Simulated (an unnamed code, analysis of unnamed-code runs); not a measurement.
# Charge state −1 of Na_i (6-fold void) in Na2WO4 (Fd-3m)

One charge state (−1) of a self-interstitial in Na2WO4 (Fd-3m), run in a cell of 56 host atoms with 1 Na put in.

Program: the unnamed code. Level of theory: plane-wave PAW DFT, PBEsol; relaxation and single points of a defect supercell at fixed charge in a uniform background. Results are calculated unless marked as measured.

## Step 1: Set-up

The cell holds 57 atoms: 17 Na, 8 W and 32 O. Cell: a = 9.109 Å, b = 9.109 Å, c = 9.109 Å, α = 90.0°, β = 90.0°, γ = 90.0°. It derives from Na2WO4 (space group Fd-3m). Nearest the centre at fractional (0.625, 0.398, 0.352): Na57 at 0.00 Å, O31 at 1.99 Å, O52 at 1.99 Å, W19 at 1.99 Å, W24 at 1.99 Å, O39 at 2.20 Å, O53 at 2.20 Å, O47 at 2.39 Å. The cell carries charge −1.

Known beforehand: the electronic dielectric constant, 2.87, and the static one, 6.09, from a response run on this crystal (DFPT, PBEsol) at that run's own cell.

The cell's shortest repeat is 9.1 Å.

The run is spin-polarised, with the moment locked to 2 μB.

## Step 2: Relaxation, PBEsol

Each atom starts 0.05 Å or so off its site in a random direction: a symmetric start keeps its symmetry, and would miss off-centre moves and Jahn–Teller distortions. Forces are taken at the zone centre alone. The cell holds 1 electron more than the neutral one, with a uniform background that keeps it neutral on the whole. The moment is locked at 2 μB to get this spin state; other moments, where tried, are runs of their own.

qm1_M2.relax_smeared/input.yaml

```yaml
crystal:
  lattice:
    - [9.1091061, 0.0, 0.0]
    - [0.0, 9.1091061, 0.0]
    - [0.0, 0.0, 9.1091061]
  atoms:
    - { symbol: Na, position: [0.125, 0.375, 0.375] }
    - { symbol: Na, position: [0.125, 0.875, 0.875] }
    - { symbol: Na, position: [0.625, 0.375, 0.875] }
    - { symbol: Na, position: [0.625, 0.875, 0.375] }
    - { symbol: Na, position: [0.375, 0.125, 0.375] }
    - { symbol: Na, position: [0.375, 0.625, 0.875] }
    - { symbol: Na, position: [0.875, 0.125, 0.875] }
    - { symbol: Na, position: [0.875, 0.625, 0.375] }
    - { symbol: Na, position: [0.375, 0.375, 0.125] }
    - { symbol: Na, position: [0.375, 0.875, 0.625] }
    - { symbol: Na, position: [0.875, 0.375, 0.625] }
    - { symbol: Na, position: [0.875, 0.875, 0.125] }
    - { symbol: Na, position: [0.125, 0.125, 0.125] }
    - { symbol: Na, position: [0.125, 0.625, 0.625] }
    - { symbol: Na, position: [0.625, 0.125, 0.625] }
    - { symbol: Na, position: [0.625, 0.625, 0.125] }
    - { symbol: W, position: [0.25, 0.25, 0.75] }
    - { symbol: W, position: [0.25, 0.75, 0.25] }
    - { symbol: W, position: [0.75, 0.25, 0.25] }
    - { symbol: W, position: [0.75, 0.75, 0.75] }
    - { symbol: W, position: [0.0, 0.0, 0.5] }
    - { symbol: W, position: [0.0, 0.5, 0.0] }
    - { symbol: W, position: [0.5, 0.0, 0.0] }
    - { symbol: W, position: [0.5, 0.5, 0.5] }
    - { symbol: O, position: [0.36328797, 0.13671203, 0.63671203] }
    - { symbol: O, position: [0.36328797, 0.63671203, 0.13671203] }
    - { symbol: O, position: [0.86328797, 0.13671203, 0.13671203] }
    - { symbol: O, position: [0.86328797, 0.63671203, 0.63671203] }
    - { symbol: O, position: [0.13671203, 0.36328797, 0.63671203] }
    - { symbol: O, position: [0.13671203, 0.86328797, 0.13671203] }
    - { symbol: O, position: [0.63671203, 0.36328797, 0.13671203] }
    - { symbol: O, position: [0.63671203, 0.86328797, 0.63671203] }
    - { symbol: O, position: [0.13671203, 0.13671203, 0.86328797] }
    - { symbol: O, position: [0.13671203, 0.63671203, 0.36328797] }
    - { symbol: O, position: [0.63671203, 0.13671203, 0.36328797] }
    - { symbol: O, position: [0.63671203, 0.63671203, 0.86328797] }
    - { symbol: O, position: [0.36328797, 0.36328797, 0.86328797] }
    - { symbol: O, position: [0.36328797, 0.86328797, 0.36328797] }
    - { symbol: O, position: [0.86328797, 0.36328797, 0.36328797] }
    - { symbol: O, position: [0.86328797, 0.86328797, 0.86328797] }
    - { symbol: O, position: [0.38671203, 0.11328797, 0.11328797] }
    - { symbol: O, position: [0.38671203, 0.61328797, 0.61328797] }
    - { symbol: O, position: [0.88671203, 0.11328797, 0.61328797] }
    - { symbol: O, position: [0.88671203, 0.61328797, 0.11328797] }
    - { symbol: O, position: [0.11328797, 0.38671203, 0.11328797] }
    - { symbol: O, position: [0.11328797, 0.88671203, 0.61328797] }
    - { symbol: O, position: [0.61328797, 0.38671203, 0.61328797] }
    - { symbol: O, position: [0.61328797, 0.88671203, 0.11328797] }
    - { symbol: O, position: [0.11328797, 0.11328797, 0.38671203] }
    - { symbol: O, position: [0.11328797, 0.61328797, 0.88671203] }
    - { symbol: O, position: [0.61328797, 0.11328797, 0.88671203] }
    - { symbol: O, position: [0.61328797, 0.61328797, 0.38671203] }
    - { symbol: O, position: [0.38671203, 0.38671203, 0.38671203] }
    - { symbol: O, position: [0.38671203, 0.88671203, 0.88671203] }
    - { symbol: O, position: [0.88671203, 0.38671203, 0.88671203] }
    - { symbol: O, position: [0.88671203, 0.88671203, 0.38671203] }
  supercell: [1, 1, 1]
  defects:
    - { interstitial: { symbol: Na, position: [0.625, 0.398085, 0.351915] } }
total_charge: -1
basis:
  ecutwfc: 420
  xc_grid: 2
hamiltonian:
  xc: pbesol
kpoints:
  mp_grid: { grid: [1, 1, 1] }
magnetization:
  spin_polarized: true
  initial_magnetization: 2
  spin_locking: { lock_magnetization: hard }
scf:
  occupations: { method: fermi_dirac, width: 0.01 }
  max_iter: 60
output:
  forces: true
  charged_corrections: { epsilon: 2.87, static_epsilon: 6.09 }
relax:
  f_tol: 0.01
  max_steps: 80
  random_displacement: { amplitude: 0.05, seed: 3671 }
checkpoint:
  write: "../qm1_M2.relax_smeared.run"
  compress: false
  write_wavefunctions: true
  write_every: 100000
```

Command:

```sh
$ dft run input.yaml --threads 4 --pin off --max-ram 7536MiB --backend cpu --events-out ev --progress --plain --runs-dir out
```

Numbers of over 12 decimals in the logs are rounded to 6 here.

The program printed:

```text
[... repeated set-up lines and file paths are left out, and long positions are rounded to six places ...]
Engine: dft, aarch64-unknown-linux-gnu
Pseudopotentials: kind: paw
Pseudopotential: Na, paw, valence charge 9, recommended cutoff 420 eV (normal), Na.paw
Pseudopotential: W, paw, valence charge 14, recommended cutoff 420 eV (normal), W.paw
Pseudopotential: O, paw, valence charge 6, recommended cutoff 420 eV (normal), O.paw
Functional definition: PBEsol
  exchange = pbesol_x
  correlation = pbesol_c
Crystal: 57 atoms, lattice volume = 755.835 Å³
Basis set: ecut = 420 eV, 14771 PW (Γ), exchange–correlation on 128×128×128 points (8 copies of the dense FFT grid, shifted against one another)
Bands: 287, of which v1, the nominal top of the filled ones, is band 229 counted from 1 (228 counted from 0)
Symmetry: 1 space group operations
k-points: 1
Non-local potential: Na, projectors of the file, l = 0: 3, l = 1: 2, l = 2: 1
Non-local potential: W, projectors of the file, l = 0: 3, l = 1: 2, l = 2: 2, l = 3: 1
Non-local potential: O, projectors of the file, l = 0: 2, l = 1: 2, l = 2: 1
PAW form: soft (Blöchl's): semilocal exchange-correlation on the pseudo side does not see the compensation charge
PAW frozen core: Na, regenerated for the run's functional, and the local potential with it (the file was generated under x = pbe(κ = 0.804, μ = 0.219515), c = pbe(β = 0.066725))
PAW frozen core: W, regenerated for the run's functional, and the local potential with it (the file was generated under x = pbe(κ = 0.804, μ = 0.219515), c = pbe(β = 0.066725))
PAW frozen core: O, regenerated for the run's functional, and the local potential with it (the file was generated under x = pbe(κ = 0.804, μ = 0.219515), c = pbe(β = 0.066725))
PAW one-centre angular grid: Na, 110 points (default); XC on 64 Gauss nodes
PAW one-centre angular grid: W, 590 points (default); XC on 64 Gauss nodes
PAW one-centre angular grid: O, 110 points (default); XC on 64 Gauss nodes
Initial density: superposition of atomic densities (chi_scale 0.1, normalization cell, long waves kept (reshape's long-wave potential 0.44 eV rms))
Starting moments: Σ|m| = 2 μB on 57 of 57 sites
Initial wavefunctions: pseudopotential atomic-orbital guess
Functional: x = pbesol(κ = 0.804, μ = 0.123457), c = pbesol(β = 0.046)
SCF iter   1: F=—  HF=-125077.154515 eV  |F-HF|=—  |Δ(HF+E_count)|=         —  Δρ=4.44e-2 (↑4.42e-2 ↓4.44e-2)  dr2=1.05e2  dr2_m=5.22e-2  M=2.000 μB ∫|m|=2.005 μB  β_m=0.30  ethr=3.10e-3  ⟨swp⟩=6.0  Hψ=2086  notcnv=0
preconditioner: auto → Kerker (q_TF=auto, 2.510 Å⁻¹)  [metal: Δε(μ)=0.007 eV  Ē_g=7.961 eV  σ=0.010 eV  W_gap=0.18  n_scr=202 (ndim 8)  ℏωp=18.8 eV  f_vac=0.000  D(μ)=48.50/eV (n_scr^D=484)]
spin=Collinear: Kerker preconditioning applied to the charge; magnetization (m = ρ↑ − ρ↓) channel mixes plain (no charge-response kernel on spin).
SCF iter   2: F=—  HF=-125092.481522 eV  |F-HF|=—  |Δ(HF+E_count)|=    1.53e1  Δρ=3.19e-2 (↑3.16e-2 ↓3.19e-2)  dr2=6.83e1  dr2_m=4.76e-2  M=2.000 μB ∫|m|=2.010 μB  β_m=0.65  ethr=3.10e-3  ⟨swp⟩=2.5  Hψ=1031  notcnv=0  defer=102
SCF iter   3: F=—  HF=-125114.308581 eV  |F-HF|=—  |Δ(HF+E_count)|=    2.18e1  Δρ=1.27e-2 (↑1.27e-2 ↓1.13e-2)  dr2=1.46e1  dr2_m=7.70e-2  M=2.000 μB ∫|m|=2.098 μB  β_m=0.74  ethr=3.10e-3  ⟨swp⟩=3.5  Hψ=1046  notcnv=0  defer=102
SCF iter   4: F=—  HF=-125109.520114 eV  |F-HF|=—  |Δ(HF+E_count)|=    4.79e0  Δρ=6.89e-3 (↑6.89e-3 ↓6.42e-3)  dr2=4.06e0  dr2_m=6.81e-3  M=2.000 μB ∫|m|=2.081 μB  β_m=0.87  ethr=3.10e-3  ⟨swp⟩=4.0  Hψ=764  notcnv=0  defer=102
SCF iter   5: F=—  HF=-125111.123505 eV  |F-HF|=—  |Δ(HF+E_count)|=    1.60e0  Δρ=3.37e-3 (↑3.37e-3 ↓3.11e-3)  dr2=1.33e0  dr2_m=2.77e-3  M=2.000 μB ∫|m|=2.057 μB  β_m=0.93  ethr=8.86e-4  ⟨swp⟩=4.0  Hψ=789  notcnv=0  defer=102
SCF iter   6: F=—  HF=-125110.764046 eV  |F-HF|=—  |Δ(HF+E_count)|=   3.59e-1  Δρ=4.34e-3 (↑4.34e-3 ↓2.47e-3)  dr2=4.12e-1  dr2_m=2.13e-2  M=2.000 μB ∫|m|=2.099 μB  β_m=0.97  ethr=2.90e-4  ⟨swp⟩=8.0  Hψ=1219  notcnv=0  defer=102
SCF iter   7: F=—  HF=-125110.939102 eV  |F-HF|=—  |Δ(HF+E_count)|=         —  Δρ=3.37e-3 (↑3.37e-3 ↓1.05e-3)  dr2=1.53e-1  dr2_m=2.20e-2  M=2.000 μB ∫|m|=2.059 μB  β_m=0.97  ethr=9.00e-5  ⟨swp⟩=8.0  Hψ=959  notcnv=0  defer=103
SCF iter   8: F=—  HF=-125110.954453 eV  |F-HF|=—  |Δ(HF+E_count)|=   1.54e-2  Δρ=1.01e-3 (↑1.01e-3 ↓6.03e-4)  dr2=4.61e-2  dr2_m=8.86e-4  M=2.000 μB ∫|m|=2.069 μB  β_m=0.98  ethr=3.34e-5  ⟨swp⟩=5.0  Hψ=1109  notcnv=0  defer=102
SCF iter   9: F=—  HF=-125110.953408 eV  |F-HF|=—  |Δ(HF+E_count)|=   1.05e-3  Δρ=6.82e-4 (↑6.82e-4 ↓3.36e-4)  dr2=1.85e-2  dr2_m=6.09e-4  M=2.000 μB ∫|m|=2.081 μB  β_m=0.99  ethr=1.01e-5  ⟨swp⟩=5.5  Hψ=948  notcnv=0  defer=103
SCF iter  10: F=—  HF=-125110.954579 eV  |F-HF|=—  |Δ(HF+E_count)|=   1.17e-3  Δρ=3.22e-4 (↑3.22e-4 ↓2.20e-4)  dr2=6.91e-3  dr2_m=1.16e-4  M=2.000 μB ∫|m|=2.081 μB  β_m=1.00  ethr=4.03e-6  ⟨swp⟩=4.5  Hψ=867  notcnv=0  defer=103
SCF iter  11: F=—  HF=-125110.954238 eV  |F-HF|=—  |Δ(HF+E_count)|=   3.41e-4  Δρ=1.90e-4 (↑1.90e-4 ↓1.36e-4)  dr2=1.44e-3  dr2_m=4.76e-5  M=2.000 μB ∫|m|=2.078 μB  β_m=0.95  ethr=1.51e-6  ⟨swp⟩=5.0  Hψ=969  notcnv=0  defer=102
SCF iter  12: F=—  HF=-125110.954250 eV  |F-HF|=—  |Δ(HF+E_count)|=   1.21e-5  Δρ=2.09e-4 (↑2.09e-4 ↓6.74e-5)  dr2=8.82e-4  dr2_m=7.72e-5  M=2.000 μB ∫|m|=2.079 μB  β_m=0.98  ethr=3.14e-7  ⟨swp⟩=2.0  Hψ=1039  notcnv=0  defer=102
SCF iter  13: F=—  HF=-125110.954316 eV  |F-HF|=—  |Δ(HF+E_count)|=   6.60e-5  Δρ=1.05e-4 (↑1.05e-4 ↓4.12e-5)  dr2=4.62e-4  dr2_m=1.53e-5  M=2.000 μB ∫|m|=2.079 μB  β_m=0.99  ethr=1.93e-7  ⟨swp⟩=2.0  Hψ=993  notcnv=0  defer=102
SCF iter  14: F=—  HF=-125110.954216 eV  |F-HF|=—  |Δ(HF+E_count)|=   9.98e-5  Δρ=1.63e-4 (↑1.63e-4 ↓3.31e-5)  dr2=3.64e-4  dr2_m=5.39e-5  M=2.000 μB ∫|m|=2.079 μB  β_m=0.99  ethr=1.01e-7  ⟨swp⟩=2.0  Hψ=1014  notcnv=0  defer=102
SCF iter  15: F=—  HF=-125110.954254 eV  |F-HF|=—  |Δ(HF+E_count)|=   3.79e-5  Δρ=1.08e-4 (↑1.08e-4 ↓2.32e-5)  dr2=2.14e-4  dr2_m=2.05e-5  M=2.000 μB ∫|m|=2.079 μB  β_m=1.00  ethr=7.94e-8  ⟨swp⟩=2.0  Hψ=945  notcnv=0  defer=102
SCF iter  16: F=—  HF=-125110.954254 eV  |F-HF|=—  |Δ(HF+E_count)|=   3.26e-7  Δρ=3.16e-5 (↑3.16e-5 ↓1.72e-5)  dr2=3.34e-5  dr2_m=9.22e-7  M=2.000 μB ∫|m|=2.079 μB  β_m=1.00  ethr=4.68e-8  ⟨swp⟩=2.5  Hψ=774  notcnv=0  defer=102
SCF iter  17: F=—  HF=-125110.954251 eV  |F-HF|=—  |Δ(HF+E_count)|=   3.75e-6  Δρ=1.42e-5 (↑1.42e-5 ↓1.01e-5)  dr2=6.02e-6  dr2_m=1.72e-7  M=2.000 μB ∫|m|=2.079 μB  β_m=0.97  ethr=7.29e-9  ⟨swp⟩=2.0  Hψ=1017  notcnv=0  defer=102
[...]
relax step  21: F+E_penalty+E_count = -125117.07946926 eV  Δ(F+E_penalty+E_count) = -2.347e-2 eV  max|allowed force component| = 4.105e-1 eV/Å  Δτ_max = 0.2000 Å  (8 SCF iters, dr2 threshold 2.69e-5 eV, accepted)
relax step  22: F+E_penalty+E_count = -125117.13952489 eV  Δ(F+E_penalty+E_count) = -6.006e-2 eV  max|allowed force component| = 1.672e-1 eV/Å  Δτ_max = 0.0528 Å  (6 SCF iters, dr2 threshold 7.46e-5 eV, accepted)
relax step  23: F+E_penalty+E_count = -125117.16622794 eV  Δ(F+E_penalty+E_count) = -2.670e-2 eV  max|allowed force component| = 2.576e-1 eV/Å  Δτ_max = 0.1112 Å  (9 SCF iters, dr2 threshold 4.63e-6 eV, accepted)
relax step  24: F+E_penalty+E_count = -125117.18827588 eV  Δ(F+E_penalty+E_count) = -2.205e-2 eV  max|allowed force component| = 1.491e-1 eV/Å  Δτ_max = 0.1052 Å  (8 SCF iters, dr2 threshold 1.10e-5 eV, accepted)
relax step  25: F+E_penalty+E_count = -125117.19903059 eV  Δ(F+E_penalty+E_count) = -1.075e-2 eV  max|allowed force component| = 5.094e-2 eV/Å  Δτ_max = 0.0492 Å  (8 SCF iters, dr2 threshold 7.46e-6 eV, accepted)
relax step  26: F+E_penalty+E_count = -125117.19984449 eV  Δ(F+E_penalty+E_count) = -8.139e-4 eV  max|allowed force component| = 1.546e-2 eV/Å  Δτ_max = 0.0135 Å  (8 SCF iters, dr2 threshold 3.03e-7 eV, accepted)
SCF iter   1: F=—  HF=-125117.198321 eV  |F-HF|=—  |Δ(HF+E_count)|=         —  Δρ=1.89e-4 (↑1.74e-4 ↓1.89e-4)  dr2=5.36e-4  dr2_m=4.05e-6  M=2.000 μB ∫|m|=2.107 μB  β_m=0.65  ethr=1.62e-6  ⟨swp⟩=5.0  Hψ=1287  notcnv=0  defer=93
SCF iter   2: F=—  HF=-125117.199994 eV  |F-HF|=—  |Δ(HF+E_count)|=   1.67e-3  Δρ=7.80e-5 (↑7.26e-5 ↓7.80e-5)  dr2=9.88e-5  dr2_m=8.32e-7  M=2.000 μB ∫|m|=2.107 μB  β_m=0.65  ethr=1.17e-7  ⟨swp⟩=2.0  Hψ=851  notcnv=0  defer=93
SCF iter   3: F=—  HF=-125117.199967 eV  |F-HF|=—  |Δ(HF+E_count)|=   2.67e-5  Δρ=1.12e-5 (↑1.11e-5 ↓1.12e-5)  dr2=3.03e-6  dr2_m=2.81e-8  M=2.000 μB ∫|m|=2.107 μB  β_m=0.66  ethr=2.16e-8  ⟨swp⟩=2.0  Hψ=974  notcnv=0  defer=93
SCF iter   4: F=—  HF=-125117.199967 eV  |F-HF|=—  |Δ(HF+E_count)|=   1.84e-7  Δρ=4.66e-6 (↑4.42e-6 ↓4.66e-6)  dr2=5.61e-7  dr2_m=5.04e-9  M=2.000 μB ∫|m|=2.107 μB  β_m=0.81  ethr=6.61e-10  ⟨swp⟩=2.0  Hψ=934  notcnv=0  defer=93
SCF iter   5: F=—  HF=-125117.199968 eV  |F-HF|=—  |Δ(HF+E_count)|=   2.65e-7  Δρ=1.18e-6 (↑1.18e-6 ↓9.55e-7)  dr2=3.14e-8  dr2_m=8.92e-10  M=2.000 μB ∫|m|=2.107 μB  β_m=0.90  ethr=1.23e-10  ⟨swp⟩=2.0  Hψ=928  notcnv=0  defer=93
SCF iter   6: F=-125117.199968 eV  HF=-125117.199968 eV  |F-HF|=1.35e-8  |Δ(HF+E_count)|=   2.43e-8  Δρ=7.08e-7 (↑7.08e-7 ↓6.48e-7)  dr2=1.75e-8  dr2_m=1.23e-10  M=2.000 μB ∫|m|=2.107 μB  ethr=6.86e-12  ⟨swp⟩=1.0  Hψ=1518  notcnv=0
SCF 27 converged in 6 iterations: F = -125117.199968 eV  dr2 = 1.75e-8
relax step  27: F+E_penalty+E_count = -125117.19996775 eV  Δ(F+E_penalty+E_count) = -1.233e-4 eV  max|allowed force component| = 2.191e-3 eV/Å  Δτ_max = 0.0057 Å  (6 SCF iters, accepted)
NSCF: frozen V_eff on 1 k-points
the band table was solved once a step of the walk had ended and its energy, with any forces and stress, was formed, with the checks that follow a solve (2116 applications of the Hamiltonian). They found nothing against the state; [...]
SCF converged after 6 iterations
Stability checked in part: among states of this total moment the steps that led to this state did not find it unstable. No probe was made; neither looks for a lower state of another moment (fixed_total_moment; see scf.lower_state_search)
Magnetization: 2.0000 μB (230.0000 up, 228.0000 down)
Absolute magnetization: 2.1154 μB (∫|ρ↑−ρ↓|, with the PAW one-centre terms)
Spin contamination: 0.0027 ħ² per cell (⟨S²⟩ above its minimum at these occupations)
Per-site moments (μB) at R_I (Å): [(0.00386498, 0.926809), (0.00222323, 0.968781), (0.00387402, 0.926895), [... 54 left out ...]
Free energy (F): -125117.199968 eV
Harris-Foulkes:  -125117.199968 eV  (|F-HF|=1.35e-8)
Internal energy: -125117.199968 eV  (E = F + TS)
E sigma→0 (E₀):  -125117.199968 eV
Fermi energy:    9.180174 (↑ 9.368287, ↓ 7.260204) eV
--- Per-component energies (eV) ---
  E_band       = -5872.261275
  E_kinetic    = 11242.329345
  E_local      = -41303.143062  (includes V_loc(G=0)·N_el)
  E_nonlocal   = 3542.053321
  E_hartree    = 14597.319384
  E_xc         = -5103.379544
  E_vxc        = -5739.178575  (∫ρ·V_xc dr)
  E_paw        = -76665.571304  (= ΣΔE_a)
  E_vpaw       = -2809.039095  (= ΣTr[D̂ρ^β])
  E_aug_tail   = 0.078117  (compensation charges beyond the density's cutoff)
  E_ewald      = -31430.719570
  E_core_change = 3.833345  (= ΣΔE_core)
  E_smearing   = -0.000000  (= −TS)
  E_closure    = -0.000000  (closes the sum)
  E_deformation_potential = -14.543803  (in the stress; not in F)
  Σ components = -125117.199968   (vs F -125117.199968, Δ=0.00e0)
--- Forces (eV/Å), atoms counted from 1 ---
  atom   1  Na    -0.00018713     0.00036760    -0.00014861
  atom   2  Na     0.00049729    -0.00004711     0.00009596
  [... 13 atoms left out ...]
  atom  16  Na    -0.00006495    -0.00033318    -0.00012209
  [... 2 atoms left out ...]
  atom  19  W     -0.00157372    -0.00038674     0.00114988
  [... 4 atoms left out ...]
  atom  24  W      0.00047589    -0.00076933    -0.00081914
  [... 6 atoms left out ...]
  atom  31  O     -0.00014633    -0.00028073    -0.00128935
  [... 3 atoms left out ...]
  atom  35  O      0.00089744     0.00002792    -0.00049429
  [... 3 atoms left out ...]
  atom  39  O      0.00006566     0.00040224     0.00009135
  [... 7 atoms left out ...]
  atom  47  O     -0.00045449     0.00057564    -0.00018929
  [... 4 atoms left out ...]
  atom  52  O     -0.00017988     0.00011778    -0.00009191
  atom  53  O     -0.00019403     0.00073272    -0.00026055
  [... 3 atoms left out ...]
  atom  57  Na    -0.00129683     0.00001275    -0.00041273
  max |Σ_I F_I| component: 5.51e-5 eV/Å
--- Charged-cell corrections in eV (Makov–Payne, q = -1.000 e, ε = 6.090) ---
  F (periodic)     = -125117.199968  (uncorrected; the corrections below are reported, never added to it)
  E_corr1          = +0.368242  (monopole, q²α_M/2εL)
  F Makov-Payne    = -125116.831725  (F + E_corr1; no measured alignment; for a localised charge, not one spread in a band: unchecked)
  no potential alignment in this run, which stands beside a crystal: run the host's input off dft write-host-input, and read the two finished runs by dft place-levels (neither reads a slab, a wire or a sheet, whose cell leaves a vacuum)
--- Band table (eV) ---
  k-point 0 ↑: bands = ["-68.3889", "-68.3887", "-68.3886", "-68.3885", [... 279 left out ...] "14.5637", "14.6113", "14.6875", "14.7094"]
  k-point 0 ↓: bands = ["-68.3725", "-68.3724", "-68.3723", "-68.3722", [... 279 left out ...] "14.6241", "14.7267", "14.7845", "14.7899"]
--- Relaxed structure (27 steps of the walk, 26 accepted, 0 SCFs on fresh bases) ---
  F+E_penalty+E_count = -125117.19996775 eV   max|allowed force component| = 2.191e-3 eV/Å
  atoms:
    - { symbol: Na, position: [0.134338, 0.372533, 0.387821] }
    - { symbol: Na, position: [0.122300, 0.864186, 0.886950] }
    [... 13 atoms left out ...]
    - { symbol: Na, position: [0.624034, 0.633553, 0.126976] }
    [... 2 atoms left out ...]
    - { symbol: W, position: [0.815659, 0.261415, 0.242749] }
    [... 4 atoms left out ...]
    - { symbol: W, position: [0.500883, 0.502231, 0.507617] }
    [... 6 atoms left out ...]
    - { symbol: O, position: [0.721209, 0.389177, 0.115058] }
    [... 3 atoms left out ...]
    - { symbol: O, position: [0.663684, 0.168029, 0.336201] }
    [... 3 atoms left out ...]
    - { symbol: O, position: [0.887730, 0.370729, 0.392306] }
    [... 7 atoms left out ...]
    - { symbol: O, position: [0.615391, 0.390233, 0.618998] }
    [... 4 atoms left out ...]
    - { symbol: O, position: [0.609950, 0.612994, 0.388438] }
    - { symbol: O, position: [0.389875, 0.384981, 0.393524] }
    [... 3 atoms left out ...]
    - { symbol: Na, position: [0.505770, 0.313925, 0.190716] }
```

The job ended after 5.5 min (4 threads of Arm Neoverse V1, shared host; peak memory 1.5 GiB; 21 min of CPU time).

Step by step (22 of 27):

```tsv
step	energy less that of the first step (eV)	largest force component (eV/Å)
1	0.0000	8.4270
2	-3.6884	2.1602
3	-4.9881	0.5917
5	-5.3919	0.3373
6	-5.4140	0.1064
7	-5.3747	0.7762
8	-5.4332	0.0973
10	-5.4547	0.2428
11	-5.4872	0.5053
12	-5.5485	0.4658
13	-5.6332	0.3635
15	-5.8112	0.1909
16	-5.8817	0.3348
17	-5.9636	0.1308
18	-6.0113	0.2900
20	-6.1018	0.2465
21	-6.1252	0.4105
22	-6.1853	0.1672
23	-6.2120	0.2576
25	-6.2448	0.0509
26	-6.2456	0.0155
27	-6.2457	0.0022
```

Relaxation step 7 was tried and not accepted.

The atoms that moved most (Å, from the sites as typed, ahead of the random displacement, the mean shift of all atoms taken out):

```tsv
atom	dx	dy	dz	length
Na57	-1.084	-0.762	-1.471	1.980
Na9	-1.112	0.558	-0.523	1.349
O31	0.772	0.241	-0.200	0.833
O45	-0.691	-0.233	0.273	0.779
W19	0.600	0.109	-0.069	0.614
W22	-0.519	-0.102	0.141	0.548
O50	-0.167	-0.283	0.322	0.460
O35	0.248	0.290	-0.250	0.456
```

The largest force component ends at 0.0022 eV/Å, within the tolerance of 0.01 eV/Å. The energy fell by 6.25 eV, counted from the randomly displaced start.

Neighbours of Na57 at the end:

```tsv
atom	distance (Å)
O31	2.190
O53	2.224
O41	2.225
O35	2.365
Na5	2.785
Na9	2.792
W19	2.902
Na16	3.158
Na3	3.160
```

[end of part 1 of 2]

[Logs are printed without paths, hosts, clocks, repeated set-up lines and the standing remarks that a program may print on its own settings, such as how far it seeks lower states.]

[Hosts, paths, dates, database ids (printed as entryN), source tags and the programs' standing remarks are cut or masked in the printed files.]

[A defect's name tells the site on which it was built; relaxed atoms can leave that site.]

[For some hosts the program warned that the k-mesh of the response run may be too coarse for force constants and the static dielectric constant; such warnings are not shown here.]
